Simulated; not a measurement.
The system is EuCd2As2, space group P-3m1.

The structure is trigonal, space group P-3m1 (No. 164). Conventional cell: a = 4.470 Å, b = 4.470 Å, c = 7.278 Å, α = 90.00°, β = 90.00°, γ = 120.00°. Eu has 6 As at 3.13 Å nearest. Nearest to Cd lie 4 As at 2.73 to 2.84 Å. Nearest to As lie 4 Cd at 2.73 to 2.84 Å and 3 Eu at 3.13 Å. Farther neighbours are not listed.

```
Eu Cd As
1.0
     4.47037    0.00000    0.00000
    -2.23518    3.87145    0.00000
     0.00000    0.00000    7.27757
Eu Cd As
1 2 2
Direct
  0.00000 0.00000 0.00000
  0.66667 0.33333 0.36524
  0.33333 0.66667 0.63476
  0.66667 0.33333 0.75574
  0.33333 0.66667 0.24426
```

Method: PBE with U = 6 eV on Eu f; plane-wave spin-polarised DFT, collinear, PAW, self-consistent single point; PAW set soft_1. Run with cutoff 420 eV, 8×8×4 k-mesh, Fermi-Dirac occupations, smearing width 0.05 eV, search for lower states off, initial order ferro +, supercell matrix ([1, 0, 0], [0, 1, 0], [0, 0, 1]), start orbitals atoms, PAW set soft 1, starting moments 7 0 0 0 0 μB. The run is spin-polarised. Functional: PBE with U = 6 eV on Eu f. The cell is a computed entry of a database, at its computed volume; whether it is the phase that this substance takes at low temperature was not checked, so the results belong to this structure alone. The program's own search for lower states was off in the run that this rests on. The 4f shell is half filled, so it carries no orbital moment to first order.

Q: Predict the site moment.

By Hund's rule a half-filled 4f shell holds seven parallel spins, so Eu carries about 7 μB. The site moments add up to 6.85 μB, near the cell's 7.00 μB; the rest lies between the atoms. Symmetry leaves 3 kinds of site among the 5 atoms, and equivalent atoms carry values of equal size. Of the site moment by atom, the largest in size is 6.91 μB, on Eu1.

Site moment by atom:

```csv
atom,site moment (μB)
Eu1,6.91
Cd2,0.00
Cd3,0.00
As4,-0.03
As5,-0.03
```

Cost of the run (SCF, PBE+U, spin-polarised, EuCd2As2, 5 atoms, k-mesh 8×8×4, cutoff 420 eV): 13 s of wall time on 4 threads of Arm Neoverse V1, shared host.

[Logs and program files are shortened in this print: banners, set-up blocks, solver, clock and traceback lines can be left out without a mark of their own.]

[Logs are printed without paths, hosts, clocks, repeated set-up lines and the standing remarks that a program may print on its own settings, such as how far it seeks lower states.]

[Hosts, paths, dates, database ids (printed as entryN), source tags and the programs' standing remarks are cut or masked in the printed files.]

[Where a cell is said to come from a database of computed structures, the database is the Materials Project.]
